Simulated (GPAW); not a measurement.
# A GW run on BN (Fmm2) in GPAW, with inputs changed

What do changed inputs do to GW on BN (Fmm2)?

Calculated with GPAW 26.7.0; LDA and many-body steps on it, plane waves.

## Step 1: The starting structure

It takes space group Fmm2 (No. 42, orthorhombic). The conventional cell has a = 2.503 Å, b = 6.991 Å, c = 4.332 Å, α = 90.00°, β = 90.00°, γ = 90.00°. Nearest to B lie 3 N at 1.44 Å. N has 3 B at 1.44 Å nearest. Farther neighbours and most contacts between anions are not listed.

As a file:

```cif
data_structure
_symmetry_space_group_name_H-M 'P 1'
_symmetry_Int_Tables_number 1
_cell_length_a 4.1121
_cell_length_b 2.5017
_cell_length_c 3.7127
_cell_angle_alpha 80.290
_cell_angle_beta 36.846
_cell_angle_gamma 62.865
_cell_volume 18.95
loop_
_atom_site_label
_atom_site_type_symbol
_atom_site_fract_x
_atom_site_fract_y
_atom_site_fract_z
_atom_site_occupancy
B1 B 0.00005 0.00005 0.99995 1
N2 N 0.66667 0.66667 0.33333 1
```

The cell and positions are those that the Materials Project relaxed with its own functionals (PBE, PBE+U or r2SCAN), kept fixed. This is not the form that BN usually takes at ambient conditions.

## Step 2: Base

This step: GPAW 26.7.0; G0W0 on LDA, plane waves, PAW.

G0W0 replaces the xc potential by the self-energy, built once from these orbitals. Only a window of levels is corrected, while the sums run over the empty bands that the input names.

File run.py:

```python
import json
import numpy as np
from gpaw.mpi import world
from gpaw.response.g0w0 import G0W0

gw = G0W0('full.gpw',
    filename='gw',
    kpts=[0, 2, 3, 38],
    bands=(2, 6),
    ecut=80,
    nbands=30,
    integrate_gamma='WS',
    ppa=True)
gw.calculate()
res = {mode: {k: v for k, v in r.items() if k != 'sigma_eskwn'}
       for mode, r in gw.all_results.items()}

if world.rank == 0:
    with open('result.json', 'w') as f:
        json.dump(res, f, default=lambda x: x.tolist())
```

Command:

```console
$ mpirun -n 4 gpaw python run.py
```

Numbers of over 12 decimals in the logs are rounded to 6 here.

Log:

```text
Using integrator: PointIntegrator
FrequencyGridDescriptor(from 0.000+0.000j to 0.000+27.211j eV, 2 points)
Nonperiodic BCs:  [False False False]
Using integrator: PointIntegrator
FrequencyGridDescriptor(from 0.000+0.000j to 0.000+27.211j eV, 2 points)
Nonperiodic BCs:  [False False False]
  ___  _ _ _
 |   || | | |
 | | || | | |
 |__ ||_____|
 |___|

BZ k-points: Symmetries present (total): 4

  [... matrices ...]
216 k-points: 6 x 6 x 6 Monkhorst-Pack grid + [1/12,1/12,1/12]
46 k-points in the irreducible part of the Brillouin zone
       k-points in crystal coordinates                weights
   0:     0.00000000    0.00000000    0.00000000          1/216
   1:     0.00000000    0.16666667    0.16666667          2/216
   2:     0.00000000    0.33333333    0.33333333          2/216
   3:     0.00000000    0.50000000    0.50000000          1/216
   4:     0.16666667   -0.33333333    0.50000000          2/216
   5:     0.16666667    0.00000000    0.16666667          2/216
   6:     0.16666667    0.16666667    0.00000000          2/216
   7:     0.16666667    0.16666667    0.16666667          8/216
   8:     0.16666667    0.16666667    0.33333333          4/216
   9:     0.16666667    0.33333333    0.16666667          4/216
          ...
  45:     0.50000000    0.50000000    0.50000000          4/216

Distributing spins, k-points and bands (1 x 4 x 4) over 4 processes
Number of blocks: 1

Quasi particle states:
k-points (IBZ indices): [0, 2, 3, 38]
Band range: (2, 6)
  [... matrices ...]
Computational parameters:
Plane wave cut-off: 80 eV
Number of bands: 30
Coulomb cutoff: None
Broadening: 0.1 eV

fxc modes: GW
Kernel: RPA
Using Godby-Needs plasmon-pole approximation:
  Fitting energy: i*E0, E0 = 1.000 Hartree
Summing all q:

Calculating screened Coulomb potential
No Coulomb truncation
FrequencyGridDescriptor(from 0.000+0.000j to 0.000+27.211j eV, 2 points)
Removing empty qpoint cache files...

Calculating chi0 body with:
    Ground state adapter containing:
    Number of spins: 1
    Number of kpoints: 216
    Number of irreducible kpoints: 46
    Number of completely occupied states: 4
    Number of partially occupied states: 4
    Occupied states memory: 0.84375 M / cpu

    Linear response parametrization:
    q_c: [1.3877787807814457e-17, 1.3877787807814457e-17, 1.3877787807814457e-17]
    Number of frequency points: 2
    Planewave cutoff: 80.0
    Number of bands: 30
    Number of planewaves: 27
    Broadening (eta): 1e-06
    comm.size: 4
    kncomm.size: 4
    blockcomm.size: 1

    Memory estimate of potentially large arrays:
        chi0_wGG: 0.022247 M / cpu
Integrating chi0 body.

Symmetries of q_c:
    Direct symmetries (Uq -> q): 4
    Indirect symmetries (TUq -> q): 4
In total 8 allowed symmetries.

  [... matrices ...]
46 groups of equivalent kpoints. 78.703704% reduction.

Integral kind: response function
Integrating chi0 head and wings.

Symmetries of q_c:
    Direct symmetries (Uq -> q): 4
    Indirect symmetries (TUq -> q): 4
In total 8 allowed symmetries.

  [... matrices ...]
46 groups of equivalent kpoints. 78.703704% reduction.

Integral kind: response function wings

Calculating chi0 body with:
    Ground state adapter containing:
    Number of spins: 1
    Number of kpoints: 216
    Number of irreducible kpoints: 46
    Number of completely occupied states: 4
    Number of partially occupied states: 4
[... the further q-points ...]

Results:
f:      Occupation numbers
eps:     KS-eigenvalues [eV]
vxc:     KS vxc [eV]
exx:     Exact exchange [eV]
sigma:   Self-energies [eV]
dsigma:  Self-energy derivatives
Z:       Renormalization factors
qp:      QP-energies [eV]

k-point 0 (0): (0.000, 0.000, 0.000)                GW
band       f     eps     vxc     exx   sigma  dsigma       Z      qp
                                                                   GW
   2   1.000   1.945 -19.372 -23.602   3.729  -0.229   0.813   1.537
   3   1.000   1.957 -19.386 -23.613   3.725  -0.229   0.814   1.549
   4   0.000   7.884  -9.040  -4.478  -3.666  -0.168   0.857   8.652
   5   0.000  14.774 -15.464  -8.168  -4.380  -0.198   0.834  17.207

k-point 1 (2): (0.000, 0.333, 0.333)                GW
band       f     eps     vxc     exx   sigma  dsigma       Z      qp
                                                                   GW
   2   1.000  -3.754 -17.516 -24.011   4.875  -0.275   0.784  -5.024
   3   1.000   3.124 -17.046 -20.186   2.694  -0.234   0.810   2.763
[...]
k-point 2 (3): (0.000, 0.500, 0.500)                GW
band       f     eps     vxc     exx   sigma  dsigma       Z      qp
                                                                   GW
[...]
k-point 3 (38): (0.500, 0.333, -0.167)                GW
band       f     eps     vxc     exx   sigma  dsigma       Z      qp
                                                                   GW
[...]
3   1.000   3.368 -17.399 -20.444   2.682  -0.235   0.810   3.074
   4   0.000   8.137 -12.276  -6.385  -4.085  -0.201   0.833   9.641
   5   0.000  15.853 -11.941  -5.349  -4.716  -0.217   0.821  17.395
```

Elapsed: 55 s, on 4 MPI ranks of Arm Neoverse V2, shared host; peak memory 1.1 GiB.

This step gave:

```
G0W0 gap on the mesh                         : 5.183 eV
least direct G0W0 gap on the computed points : 6.161 eV
Z at the valence top                         : 0.8099
Z at the conduction bottom                   : 0.8423
starting gap on the mesh                     : 3.651 eV
k of the valence top                         : 0.5, 0.3333, -0.1667
k of the conduction bottom                   : 0, 0.5, 0.5
```

The gap on the mesh goes from 3.65 eV to 5.18 eV, a correction of +1.53 eV.

## Step 3: Low response cutoff

Changes to run.py since step 2:

```diff
@@ -9,3 +9,3 @@
     bands=(2, 6),
-    ecut=80,
+    ecut=30,
     nbands=30,
```

Command:

```console
$ mpirun -n 4 gpaw python run.py
```

Log:

```text
Using integrator: PointIntegrator
FrequencyGridDescriptor(from 0.000+0.000j to 0.000+27.211j eV, 2 points)
Nonperiodic BCs:  [False False False]
Using integrator: PointIntegrator
FrequencyGridDescriptor(from 0.000+0.000j to 0.000+27.211j eV, 2 points)
Nonperiodic BCs:  [False False False]
  ___  _ _ _
 |   || | | |
 | | || | | |
 |__ ||_____|
 |___|

BZ k-points: Symmetries present (total): 4

  [... matrices ...]
216 k-points: 6 x 6 x 6 Monkhorst-Pack grid + [1/12,1/12,1/12]
46 k-points in the irreducible part of the Brillouin zone
       k-points in crystal coordinates                weights
   0:     0.00000000    0.00000000    0.00000000          1/216
   1:     0.00000000    0.16666667    0.16666667          2/216
   2:     0.00000000    0.33333333    0.33333333          2/216
[...]
9:     0.16666667    0.33333333    0.16666667          4/216
          ...
  45:     0.50000000    0.50000000    0.50000000          4/216

Distributing spins, k-points and bands (1 x 4 x 4) over 4 processes
Number of blocks: 1

Quasi particle states:
k-points (IBZ indices): [0, 2, 3, 38]
Band range: (2, 6)
  [... matrices ...]
Computational parameters:
Plane wave cut-off: 30 eV
Number of bands: 30
Coulomb cutoff: None
Broadening: 0.1 eV

fxc modes: GW
Kernel: RPA
Using Godby-Needs plasmon-pole approximation:
  Fitting energy: i*E0, E0 = 1.000 Hartree
Summing all q:

Calculating screened Coulomb potential
No Coulomb truncation
FrequencyGridDescriptor(from 0.000+0.000j to 0.000+27.211j eV, 2 points)
Removing empty qpoint cache files...

Calculating chi0 body with:
    Ground state adapter containing:
    Number of spins: 1
    Number of kpoints: 216
    Number of irreducible kpoints: 46
    Number of completely occupied states: 4
[...]
Indirect symmetries (TUq -> q): 4
In total 8 allowed symmetries.

  [... matrices ...]
46 groups of equivalent kpoints. 78.703704% reduction.

Integral kind: response function
Integrating chi0 head and wings.

Symmetries of q_c:
    Direct symmetries (Uq -> q): 4
    Indirect symmetries (TUq -> q): 4
In total 8 allowed symmetries.

  [... matrices ...]
46 groups of equivalent kpoints. 78.703704% reduction.

Integral kind: response function wings

Calculating chi0 body with:
    Ground state adapter containing:
    Number of spins: 1
    Number of kpoints: 216
    Number of irreducible kpoints: 46
    Number of completely occupied states: 4
    Number of partially occupied states: 4
[... the further q-points ...]

Results:
f:      Occupation numbers
eps:     KS-eigenvalues [eV]
vxc:     KS vxc [eV]
exx:     Exact exchange [eV]
sigma:   Self-energies [eV]
dsigma:  Self-energy derivatives
Z:       Renormalization factors
qp:      QP-energies [eV]

k-point 0 (0): (0.000, 0.000, 0.000)                GW
band       f     eps     vxc     exx   sigma  dsigma       Z      qp
                                                                   GW
   2   1.000   1.945 -19.372 -23.602   3.742  -0.203   0.831   1.538
   3   1.000   1.957 -19.386 -23.613   3.741  -0.203   0.831   1.553
   4   0.000   7.884  -9.040  -4.478  -3.903  -0.167   0.857   8.449
[...]
k-point 1 (2): (0.000, 0.333, 0.333)                GW
band       f     eps     vxc     exx   sigma  dsigma       Z      qp
                                                                   GW
[...]
k-point 2 (3): (0.000, 0.500, 0.500)                GW
band       f     eps     vxc     exx   sigma  dsigma       Z      qp
                                                                   GW
[...]
k-point 3 (38): (0.500, 0.333, -0.167)                GW
band       f     eps     vxc     exx   sigma  dsigma       Z      qp
                                                                   GW
[...]
4   0.000   8.137 -12.276  -6.385  -3.772  -0.191   0.840   9.916
   5   0.000  15.853 -11.941  -5.349  -4.737  -0.210   0.827  17.386
```

Run time: 56 s. Hardware: 4 MPI ranks; peak memory 1.1 GiB.

Numbers from this step:

```yaml
g0w0_gap_on_the_mesh: 5.201 eV
least_direct_g0w0_gap_on_the_computed_points: 6.315 eV
z_at_the_valence_top: 0.8293
z_at_the_conduction_bottom: 0.8477
starting_gap_on_the_mesh: 3.651 eV
k_of_the_valence_top: 0.5, 0.3333, -0.1667
k_of_the_conduction_bottom: 0, 0.5, 0.5
```

## Step 4: Treatment of q = 0

Changes to run.py since step 3:

```diff
@@ -9,5 +9,5 @@
     bands=(2, 6),
-    ecut=30,
+    ecut=80,
     nbands=30,
-    integrate_gamma='WS',
+    integrate_gamma='sphere',
     ppa=True)
```

Command:

```console
$ mpirun -n 4 gpaw python run.py
```

Log:

```text
Using integrator: PointIntegrator
FrequencyGridDescriptor(from 0.000+0.000j to 0.000+27.211j eV, 2 points)
Nonperiodic BCs:  [False False False]
Using integrator: PointIntegrator
FrequencyGridDescriptor(from 0.000+0.000j to 0.000+27.211j eV, 2 points)
Nonperiodic BCs:  [False False False]
  ___  _ _ _
 |   || | | |
 | | || | | |
 |__ ||_____|
 |___|

BZ k-points: Symmetries present (total): 4

  [... matrices ...]
216 k-points: 6 x 6 x 6 Monkhorst-Pack grid + [1/12,1/12,1/12]
46 k-points in the irreducible part of the Brillouin zone
[...]
GW
[...]
k-point 2 (3): (0.000, 0.500, 0.500)                GW
band       f     eps     vxc     exx   sigma  dsigma       Z      qp
                                                                   GW
[...]
k-point 3 (38): (0.500, 0.333, -0.167)                GW
band       f     eps     vxc     exx   sigma  dsigma       Z      qp
                                                                   GW
[...]
4   0.000   8.137 -12.276  -6.385  -4.048  -0.199   0.834   9.674
   5   0.000  15.853 -11.941  -5.349  -4.641  -0.214   0.824  17.460
```

It took 56 s on 4 MPI ranks; peak memory 1.1 GiB.

Numbers from this step:

```
G0W0 gap on the mesh                         : 5.240 eV
least direct G0W0 gap on the computed points : 6.211 eV
starting gap on the mesh                     : 3.651 eV
k of the valence top                         : 0.5, 0.3333, -0.1667
k of the conduction bottom                   : 0, 0.5, 0.5
```

Against G0W0 in GPAW (6×6×6 mesh, 30 bands, screening to 80 eV, Godby-Needs plasmon pole), the gap moves by +0.057 eV.

(Continued in part 2 of 2.)

[Paths, hosts, dates, memory and timing lines, banners, echoed tables and standing remarks are left out of the program output.]

[Logs are printed without paths, hosts, clocks, repeated set-up lines and the standing remarks that a program may print on its own settings, such as how far it seeks lower states.]

[Runs of the session that timed out or met a known fault of the program may be left out.]

[Hosts, paths, dates, database ids (printed as entryN), source tags and the programs' standing remarks are cut or masked in the printed files.]
